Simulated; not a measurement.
# Bands by layer and vacuum level of monolayer TiCl3, part 2 of 4

Aim: the bands that angle-resolved photoemission would see on monolayer TiCl3, and the vacuum level.

DFT, LDA, plane-wave PAW, default files, scalar-relativistic.

So far. Step 2 (The crystal that the slab is cut from): At the Fermi level the DOS is 17.59 states/eV a cell, and on the broadened curves Ti 3d holds 86 % of the total there.

**3. Relaxing the atoms**

System of this step: TiCl3. The cell holds 8 atoms: 6 Cl and 2 Ti. Its edges and angles: a = 6.138 Å, b = 6.138 Å, c = 17.819 Å, α = 90.0°, β = 90.0°, γ = 120.0°. It derives from TiCl3. How the cell was made: sheets cut from a layered crystal; 1 sheet. Regions: L1, 3 atoms (3 Cl); L2, 2 atoms (2 Ti); L3, 3 atoms (3 Cl). Vacuum lies along c.

Levels and vacuum steps follow bond lengths, so the atoms are relaxed first. A dispersion term is on. Its parameters are those fitted for PBE, a rough choice beside LDA, which binds strongly by itself.

The input, input.yaml:

```yaml
crystal:
  lattice:
    - [6.13847673, 0.0, 0.0]
    - [-3.069238365, 5.316076789, 0.0]
    - [0.0, 0.0, 17.8185151666]
  atoms:
    - { symbol: Cl, position: [1.0, 0.64304001, 0.579089507] }
    - { symbol: Cl, position: [0.64304001, 0.0, 0.579089507] }
    - { symbol: Cl, position: [0.35695999, 0.35695999, 0.579089507] }
    - { symbol: Ti, position: [0.333333333, 0.666666667, 0.5], spin: -0.6 }
    - { symbol: Ti, position: [0.666666667, 0.333333333, 0.5], spin: 0.6 }
    - { symbol: Cl, position: [0.35695999, 0.0, 0.420910493] }
    - { symbol: Cl, position: [1.0, 0.35695999, 0.420910493] }
    - { symbol: Cl, position: [0.64304001, 0.64304001, 0.420910493] }
magnetization:
  spin_polarized: true
kpoints:
  mp_grid: { grid: [6, 6, 1] }
scf:
  occupations: { method: fermi_dirac, width: 0.05 }
  n_extra_bands: 8
hamiltonian:
  xc: lda
  pseudopotentials: { kind: paw }
  dispersion: d3bj
output:
  forces: true
  write_potential: true
  volumetric_format: []
relax:
  f_tol: 0.03
  max_steps: 45
```

The run is started by

```console
$ dft run input.yaml --threads 2 --pin off --max-ram 6144MiB --backend cpu --events-out ev --progress --plain --runs-dir out
```

Numbers of over 12 decimals in the logs are rounded to 6 here.

Log:

```text
Warning: the engine holds no damping parameters fitted to this dispersion correction and functional, so the run takes those fitted to pbe (hamiltonian.dispersion, under Limitations)
[...]
Crystal: 8 atoms, lattice volume = 581.465 Å³
Basis set: ecut = 420 eV, 11369 PW (Γ)
Bands: 41, of which v1, the nominal top of the filled ones, is band 33 counted from 1 (32 counted from 0)
Symmetry: 6 space group operations
[...]
k-points: 7 of 36 (time reversal used)
[...]
Starting moments: Σ|m| = 1.2 μB on 2 of 8 sites
Starting magnetic order: antiferromagnet; an inversion exchanges its spin sublattices: spin-degenerate at every k-point
[...]
SCF iter   1: F=—  HF=-11180.004267 eV  |F-HF|=—  |Δ(HF+E_count)|=         —  Δρ=1.06e-2 (↑1.06e-2 ↓1.06e-2)  dr2=3.24e0  dr2_m=1.94e-2  M=-0.000 μB ∫|m|=1.058 μB  β_m=0.30  ethr=3.10e-3  ⟨swp⟩=10.9  Hψ=2657  notcnv=0
[...]
spin=Collinear: LDOS preconditioning applied to the charge; magnetization (m = ρ↑ − ρ↓) channel mixes plain (no charge-response kernel on spin).
SCF iter   2: F=—  HF=-11179.241728 eV  |F-HF|=—  |Δ(HF+E_count)|=   7.63e-1  Δρ=7.41e-3 (↑7.41e-3 ↓7.41e-3)  dr2=1.61e0  dr2_m=8.92e-3  M=0.000 μB ∫|m|=1.064 μB  β_m=0.46  ethr=3.10e-3  ⟨swp⟩=3.0  Hψ=1022  notcnv=0
[...]
SCF iter  14: F=-11178.814082 eV  HF=-11178.814082 eV  |F-HF|=8.05e-9  |Δ(HF+E_count)|=   3.93e-9  Δρ=9.50e-7 (↑2.39e-7 ↓9.50e-7)  dr2=1.03e-8  dr2_m=1.45e-9  M=-2.000 μB ∫|m|=2.126 μB  ethr=2.13e-10  ⟨swp⟩=7.0  Hψ=3621  notcnv=0
WARN: the starting moments were not kept: 1 of 2 ended reversed and 1 kept their direction, counting a site from 0.1 of the cell's largest site moment. The largest reversed, site 4 (counted from 0, in the order of the report's site_moments_mub), started with +0.6 μB and closes at -7.6e-1 μB in its sphere. The starting moments cancel, and the net magnetisation is 2.0e0 μB in size, over 0.1 of its absolute magnetisatio [...]
SCF 1 converged in 14 iterations: F = -11178.814082 eV  dr2 = 1.03e-8
[...]
relax step   1: F+E_penalty+E_count = -11178.81408204 eV  Δ(F+E_penalty+E_count) = +0.000e0 eV  max|allowed force component| = 5.523e-1 eV/Å  Δτ_max = 0.0000 Å  (14 SCF iters, dr2 threshold 2.25e-5 eV, accepted)
[...]
Starting moments: Σ|m| = 1.2 μB on 2 of 8 sites; this step starts from the density that it was given
[...]
iter 1 solved again at ethr=1.31e-4 eV; its pass at ethr=3.10e-3 eV (dr2=8.62e-2 eV) is discarded
[...]
SCF iter   7: F=-11178.927734 eV  HF=-11178.927735 eV  |F-HF|=8.74e-7  |Δ(HF+E_count)|=   1.77e-6  Δρ=9.88e-6 (↑1.59e-6 ↓9.88e-6)  dr2=1.14e-6  dr2_m=1.28e-7  M=-2.000 μB ∫|m|=2.120 μB  ethr=8.27e-9  ⟨swp⟩=7.7  Hψ=3870  notcnv=0
the starting moments were not kept: 1 of 2 ended reversed and 1 kept their direction, counting a site from 0.1 of the cell's largest site moment. The largest reversed, site 4 (counted from 0, in the order of the report's site_moments_mub), started with +0.6 μB and closes at -7.5e-1 μB in its sphere. The starting moments cancel, and the net magnetisation is 2.0e0 μB in size, over 0.1 of its absolute magnetisation of 2.1e0 μB.
SCF 2 converged in 7 iterations: F = -11178.927734 eV  dr2 = 1.14e-6
[...]
relax step   2: F+E_penalty+E_count = -11178.92773446 eV  Δ(F+E_penalty+E_count) = -1.137e-1 eV  max|allowed force component| = 1.179e-1 eV/Å  Δτ_max = 0.1082 Å  (7 SCF iters, dr2 threshold 1.91e-5 eV, accepted)
SCF iter   1: F=—  HF=-11178.937578 eV  |F-HF|=—  |Δ(HF+E_count)|=         —  Δρ=3.81e-4 (↑3.12e-4 ↓3.81e-4)  dr2=2.04e-3  dr2_m=8.59e-5  M=-2.000 μB ∫|m|=2.121 μB  β_m=0.65  ethr=1.06e-4  ⟨swp⟩=3.1  Hψ=1258  notcnv=0
[...]
SCF iter   7: F=-11178.937460 eV  HF=-11178.937460 eV  |F-HF|=1.73e-8  |Δ(HF+E_count)|=   3.15e-8  Δρ=1.01e-6 (↑3.10e-7 ↓1.01e-6)  dr2=7.71e-9  dr2_m=1.29e-9  M=-2.000 μB ∫|m|=2.121 μB  ethr=1.02e-10  ⟨swp⟩=6.2  Hψ=3604  notcnv=0
[...]
SCF 3 converged in 7 iterations: F = -11178.937460 eV  dr2 = 7.71e-9
relax step   3: F+E_penalty+E_count = -11178.93746003 eV  Δ(F+E_penalty+E_count) = -9.726e-3 eV  max|allowed force component| = 1.999e-2 eV/Å  Δτ_max = 0.0300 Å  (7 SCF iters, accepted)
NSCF: frozen V_eff on 7 k-points
the band table was solved once a step of the walk had ended and its energy, with any forces and stress, was formed, with the checks that follow a solve (2797 applications of the Hamiltonian). They found nothing against the state; the energy, forces and stress were not computed again (output.eigenvalues in the input reference)
WARN: The output density's exchange-correlation potential varies sharply where the density is thin. Do not read a vacuum level from v_tot or v_xc, or from such a field of the output density. On a cell that repeats whose density bears no net charge and no dipole along the vacuum's axis use v_es (v_loc + v_h of the components); under efield.dipole_correction with no amplitude use v_es + v_field, which holds any externa [...]
SCF converged after 7 iterations
Magnetization: -1.9998 μB (32.0001 up, 33.9999 down)
Absolute magnetization: 2.1191 μB (∫|ρ↑−ρ↓|, with the PAW one-centre terms)
[...]
Per-site moments (μB) at R_I (Å): [(-0.00227529, 0.986123), (-0.00227529, 0.986123), (-0.00227529, 0.986123), (-0.750636, 0.986128), (-0.750571, 0.986123), (-0.00227529, 0.986123), (-0.00227529, 0.986123), (-0.00227529, 0.986123)]
Free energy (F): -11178.937460 eV
[...]
Internal energy: -11178.887844 eV  (E = F + TS)
E sigma→0 (E₀):  -11178.912652 eV
Entropy (-TS):   -0.049616 eV (-6.202 meV/atom)
Fermi energy:    -1.809376 eV
[...]
--- Forces (eV/Å), atoms counted from 1 ---
  atom   1  Cl     0.01006492    -0.01727313    -0.00972698
  atom   2  Cl    -0.01999143    -0.00007990    -0.00972698
  atom   3  Cl     0.00992652     0.01735304    -0.00972698
  atom   4  Ti     0.00000000     0.00000000     0.00000000
  atom   5  Ti     0.00000000    -0.00000000     0.00000000
  atom   6  Cl     0.01999143    -0.00007990     0.00972698
  atom   7  Cl    -0.00992652     0.01735304     0.00972698
  atom   8  Cl    -0.01006492    -0.01727313     0.00972698
  max |Σ_I F_I| component: 3.47e-18 eV/Å
--- Band table (eV; the first three rows and the last of 14) ---
  k-point 0 ↑: bands = [... 29 lower, -5.0352, -4.7742, -4.7742, -1.1287, -1.1287, -1.0484, -0.9021, -0.8030, ... 4 higher]
  k-point 1 ↑: bands = [... 29 lower, -5.0420, -4.9715, -4.8366, -1.2179, -1.0977, -1.0286, -0.8796, -0.8365, ... 4 higher]
  k-point 2 ↑: bands = [... 29 lower, -5.1466, -4.9029, -4.8649, -1.3018, -1.2339, -1.0443, -0.9119, -0.7160, ... 4 higher]
  k-point 6 ↓: bands = [... 29 lower, -5.1583, -5.0442, -5.0442, -1.9980, -1.9980, -1.7357, -1.7333, -1.3484, ... 4 higher]
--- Relaxed structure (3 steps of the walk, 3 accepted, 0 SCFs on fresh bases) ---
  F+E_penalty+E_count = -11178.93746003 eV   max|allowed force component| = 1.999e-2 eV/Å
  atoms:
    - { symbol: Cl, position: [0.999998, 0.646058, 0.574687] }
    - { symbol: Cl, position: [0.646059, 1.5905566398819438e-6, 0.574687] }
    - { symbol: Cl, position: [0.353942, 0.353941, 0.574687] }
    - { symbol: Ti, position: [0.333333, 0.666667, 0.5] }
    - { symbol: Ti, position: [0.666667, 0.333333, 0.5] }
    - { symbol: Cl, position: [0.353942, 1.5905566398819443e-6, 0.425313] }
    - { symbol: Cl, position: [0.999998, 0.353941, 0.425313] }
    - { symbol: Cl, position: [0.646059, 0.646058, 0.425313] }
```

Wall time 51 s (2 threads of Arm Neoverse V2, shared host); peak memory 0.84 GiB.

Relaxation path:

| step | energy less that of the first step (eV) | largest force component (eV/Å) |
| --- | --- | --- |
| 1 | 0.0000 | 0.5523 |
| 2 | -0.1137 | 0.1179 |
| 3 | -0.1234 | 0.0200 |

The run keeps the 6 symmetry operations that it works with, so distortions that break them were not tested.

The atoms that moved most (Å):

| atom | dx | dy | dz | length |
| --- | --- | --- | --- | --- |
| Cl2 | 0.019 | 0.000 | -0.078 | 0.081 |
| Cl6 | -0.019 | 0.000 | 0.078 | 0.081 |
| Cl3 | -0.009 | -0.016 | -0.078 | 0.081 |
| Cl1 | -0.009 | 0.016 | -0.078 | 0.081 |
| Cl7 | 0.009 | -0.016 | 0.078 | 0.081 |
| Cl8 | 0.009 | 0.016 | 0.078 | 0.081 |

Numbers from this step:

| Item | Value |
| --- | --- |
| free energy | -11178.9375 eV |
| energy at zero smearing | -11178.9127 eV |
| smearing term TS | 0.04962 eV |
| Fermi energy | -1.809 eV |
| magnetization | -2.000 μB |
| absolute magnetization | 2.119 μB |
| site moments | -0.002275, -0.002275, -0.002275, -0.7506, -0.7506, -0.002275, -0.002275, -0.002275 μB |
| symmetry operations | 6 |
| work function, upper face | 5.217 eV |
| work function, lower face | 5.217 eV |

The relaxation ends 15 meV an atom lower, with a largest force component of 0.020 eV/Å.

**4. Bands by layer**

The main run: bands along the zone's path, the projected DOS and the planar potential.

The input, input.yaml:

```yaml
crystal:
  lattice:
    - [6.1384767302, 0.0, 0.0]
    - [-3.0692383651, 5.3160767889, 0.0]
    - [0.0, 0.0, 17.8185151666]
  atoms:
    - { symbol: Cl, position: [0.9999984094, 0.6460576293, 0.5746874773] }
    - { symbol: Cl, position: [0.6460592199, 1.5906e-06, 0.5746874773] }
    - { symbol: Cl, position: [0.3539423707, 0.3539407801, 0.5746874773] }
    - { symbol: Ti, position: [0.3333333333, 0.6666666667, 0.5], spin: -0.6 }
    - { symbol: Ti, position: [0.6666666667, 0.3333333333, 0.5], spin: 0.6 }
    - { symbol: Cl, position: [0.3539423707, 1.5906e-06, 0.4253125227] }
    - { symbol: Cl, position: [0.9999984094, 0.3539407801, 0.4253125227] }
    - { symbol: Cl, position: [0.6460592199, 0.6460576293, 0.4253125227] }
magnetization:
  spin_polarized: true
kpoints:
  mp_grid: { grid: [6, 6, 1] }
scf:
  occupations: { method: fermi_dirac, width: 0.05 }
  n_extra_bands: 12
hamiltonian:
  xc: lda
  pseudopotentials: { kind: paw }
output:
  forces: true
  write_potential: true
  volumetric_format: []
  efg: { contact_densities: true }
  dos:
    projected: true
    de: 0.05
    e_range: [-30, 12]
    method: { smearing: { sigma: 0.15, scheme: gaussian } }
  eigenstates:
    kpoints:
      - [0.33333333, 0.33333333, 0.0]
      - [0.31666667, 0.31666667, 0.0]
      - [0.3, 0.3, 0.0]
      - [0.28333333, 0.28333333, 0.0]
      - [0.26666667, 0.26666667, 0.0]
      - [0.25, 0.25, 0.0]
      # [... 40 more points ...]
      - [0.36666667, 0.26666667, 0.0]
      - [0.35, 0.3, 0.0]
    e_range: [-8.0, 4.0]
    unfold:
      supercell_matrix: [[1, 0, 0], [0, 1, 0], [0, 0, 1]]
      layers:
        axis: 3
        edges: [0.200827, 0.443984, 0.466327, 0.533673, 0.556015, 0.799172]
```

Log:

```text
[...]
Crystal: 8 atoms, lattice volume = 581.465 Å³
Basis set: ecut = 420 eV, 11369 PW (Γ)
Bands: 45, of which v1, the nominal top of the filled ones, is band 33 counted from 1 (32 counted from 0)
Symmetry: 6 space group operations
[...]
k-points: 7 of 36 (time reversal used)
[...]
Starting moments: Σ|m| = 1.2 μB on 2 of 8 sites
[...]
SCF iter   1: F=—  HF=-11179.195913 eV  |F-HF|=—  |Δ(HF+E_count)|=         —  Δρ=2.17e-2 (↑1.27e-2 ↓2.17e-2)  dr2=3.19e0  dr2_m=1.10e0  M=1.992 μB ∫|m|=2.006 μB  β_m=0.30  ethr=3.10e-3  ⟨swp⟩=8.6  Hψ=3024  notcnv=0  defer=6
[...]
SCF iter  11: F=-11177.532444 eV  HF=-11177.532444 eV  |F-HF|=2.69e-10  |Δ(HF+E_count)|=   1.56e-9  Δρ=1.25e-7 (↑1.25e-7 ↓9.88e-8)  dr2=4.05e-10  dr2_m=5.03e-12  M=2.000 μB ∫|m|=2.121 μB  ethr=9.71e-12  ⟨swp⟩=7.4  Hψ=3535  notcnv=0
SCF 1 converged in 11 iterations: F = -11177.532444 eV  dr2 = 4.05e-10
[...]
SCF converged after 11 iterations
Magnetization: 1.9998 μB (33.9999 up, 32.0001 down)
Absolute magnetization: 2.1191 μB (∫|ρ↑−ρ↓|, with the PAW one-centre terms)
[...]
Per-site moments (μB) at R_I (Å): [(0.00227495, 0.986123), (0.00227495, 0.986123), (0.00227495, 0.986123), (0.750620, 0.986128), (0.750589, 0.986123), (0.00227495, 0.986123), (0.00227495, 0.986123), (0.00227495, 0.986123)]
Free energy (F): -11177.532444 eV
[...]
Internal energy: -11177.482828 eV  (E = F + TS)
E sigma→0 (E₀):  -11177.507636 eV
Entropy (-TS):   -0.049616 eV (-6.202 meV/atom)
Fermi energy:    -1.809390 eV
[...]
--- Forces (eV/Å), atoms counted from 1 ---
  atom   1  Cl     0.01651232    -0.02846760     0.04520628
  atom   2  Cl    -0.03290982    -0.00006629     0.04520628
  atom   3  Cl     0.01639751     0.02853388     0.04520628
  atom   4  Ti     0.00000000     0.00000000     0.00000000
  atom   5  Ti     0.00000000    -0.00000000     0.00000000
  atom   6  Cl     0.03290982    -0.00006629    -0.04520628
  atom   7  Cl    -0.01639751     0.02853388    -0.04520628
  atom   8  Cl    -0.01651232    -0.02846760    -0.04520628
  max |Σ_I F_I| component: 2.08e-17 eV/Å
[...]
atom   1  Cl V_zz =    -6.008444   η = 0.6809   by run symmetry: allowed
            electrostatic potential = -1766.285298 V   contact ρ = 23906.174023 e/Å³   contact ρ_s (e/Å³): all electrons -0.057789, valence -0.057196
  atom   2  Cl V_zz =    -6.008444   η = 0.6809   by run symmetry: allowed
[...]
atom   3  Cl V_zz =    -6.008444   η = 0.6809   by run symmetry: allowed
[...]
atom   4  Ti V_zz =    -1.216307   η = 0.0000   by run symmetry: allowed
[...]
atom   5  Ti V_zz =    -1.216322   η = 0.0000   by run symmetry: allowed
[...]
atom   6  Cl V_zz =    -6.008444   η = 0.6809   by run symmetry: allowed
[...]
atom   7  Cl V_zz =    -6.008444   η = 0.6809   by run symmetry: allowed
[...]
atom   8  Cl V_zz =    -6.008444   η = 0.6809   by run symmetry: allowed
[...]
--- Band table (eV; the first three rows and the last of 14) ---
  k-point 0 ↑: bands = [... 29 lower, -5.0673, -4.8009, -4.8009, -1.8796, -1.8202, -1.8202, -1.6660, -1.4768, ... 8 higher]
  k-point 1 ↑: bands = [... 29 lower, -5.0761, -4.9985, -4.8654, -1.9565, -1.7796, -1.7571, -1.6316, -1.5032, ... 8 higher]
  k-point 2 ↑: bands = [... 29 lower, -5.1881, -4.9228, -4.8912, -2.0231, -1.9143, -1.7231, -1.5544, -1.4773, ... 8 higher]
  k-point 6 ↓: bands = [... 29 lower, -5.1313, -5.0009, -5.0008, -1.3354, -1.3354, -1.1200, -0.9940, -0.5904, ... 8 higher]
```

Elapsed: 2.6 min, on 2 threads; peak memory 1.6 GiB.

This step gave:

| Property | Result |
| --- | --- |
| free energy | -11177.5324 eV |
| energy at zero smearing | -11177.5076 eV |
| magnetization | 2.000 μB |
| site moments | 0.002275, 0.002275, 0.002275, 0.7506, 0.7506, 0.002275, 0.002275, 0.002275 μB |
| share of occupied states in no projected shell | 0.0058 of the occupied states in the window |
| DOS at the Fermi level | 6.546 states/eV/cell |

A(k,E), total, spin up over k along the path and E. Zero: Fermi level.

Ten even steps from '_' (0.15 eV⁻¹) to '@' (6.82 eV⁻¹), each cell a mean:
```
............................................................
############################################################
............................................................
____________________________________________________________
================------------------==========================
##########%%%%@@@@@@@@@@@@@@@@@@@@@@%%%%######****##########
--------------::::::::::::::::::::::--------========--------
____________________________________________________________
____________________________________________________________
____________________________________________________________
____________________________________________________________
................::::::------::::::::..::::::::::::..........
##########%%%%%%%%%%%%%%%%%%%%%%%%####******##########%%####
@@@@@@%%%%######**++++++++++++++**##%%%%%%####****##%%%%@@@@
++++****************++++++++++********************##****++++
----==++++++++====++++++**++++++======++****######++==------
@@@@%%%%####%%%%%%%%%%%%##%%%%%%%%%%%%%%##########%%%%@@@@@@
%%%%%%%%%%%%%%%%%%%%@@@@@@@@@@%%%%%%%%%%%%%%%%%%%%%%%%%%%%%%
++++==================================----------------====++
________..............................................______
____________________________________________________________
____________________________________________________________
```
Columns: k along the path (Å⁻¹) from 0 to 1.61; rows upwards: E (eV) from -7.7 to 2.65.

A(k,E), total, spin dn over k along the path and E. Zero: Fermi level.

Values in eV⁻¹, 12 rows by 16 columns, each cell a mean:
```
3.67 3.67 3.67 3.65 3.64 3.62 3.61 3.62 3.63 3.65 3.67 3.68 3.69 3.69 3.68 3.67
2.49 2.51 2.54 2.54 2.44 2.32 2.28 2.29 2.39 2.52 2.59 2.59 2.58 2.55 2.51 2.49
3.85 3.84 3.85 3.88 3.98 4.10 4.14 4.12 4.04 3.90 3.82 3.79 3.78 3.80 3.83 3.85
0.40 0.39 0.37 0.35 0.34 0.33 0.33 0.33 0.33 0.34 0.36 0.39 0.40 0.40 0.40 0.40
0.20 0.20 0.20 0.20 0.20 0.20 0.20 0.20 0.20 0.20 0.20 0.20 0.20 0.20 0.20 0.20
0.32 0.33 0.33 0.33 0.35 0.38 0.40 0.39 0.36 0.34 0.34 0.34 0.35 0.34 0.33 0.32
3.25 3.28 3.34 3.44 3.74 4.03 4.09 4.07 3.89 3.37 3.16 3.22 3.30 3.32 3.32 3.26
5.68 5.56 5.30 5.30 4.79 4.12 3.89 3.98 4.46 5.34 5.58 5.29 5.05 5.23 5.54 5.68
4.34 4.36 4.57 4.53 4.59 4.80 4.93 4.87 4.68 4.53 4.56 4.78 5.00 4.81 4.46 4.35
5.39 5.27 5.08 4.93 5.07 5.23 5.27 5.26 5.16 4.96 4.89 4.92 4.86 4.89 5.09 5.37
0.90 1.09 1.26 1.33 1.33 1.30 1.28 1.29 1.32 1.34 1.33 1.31 1.31 1.28 1.15 0.91
0.17 0.18 0.18 0.18 0.18 0.18 0.18 0.18 0.18 0.19 0.19 0.19 0.19 0.18 0.18 0.17
```
Columns: k along the path (Å⁻¹) from 0 to 1.61; rows upwards: E (eV) from -7.7 to 2.65.

[end of part 2 of 4]

[Logs are printed without paths, hosts, clocks, repeated set-up lines and the standing remarks that a program may print on its own settings, such as how far it seeks lower states.]

[Hosts, paths, dates, database ids (printed as entryN), source tags and the programs' standing remarks are cut or masked in the printed files.]

[Maps of the electrostatic potential energy from the program leave out the sawtooth potential of an applied field or a dipole correction, so their vacuum need not be flat; work functions include it.]
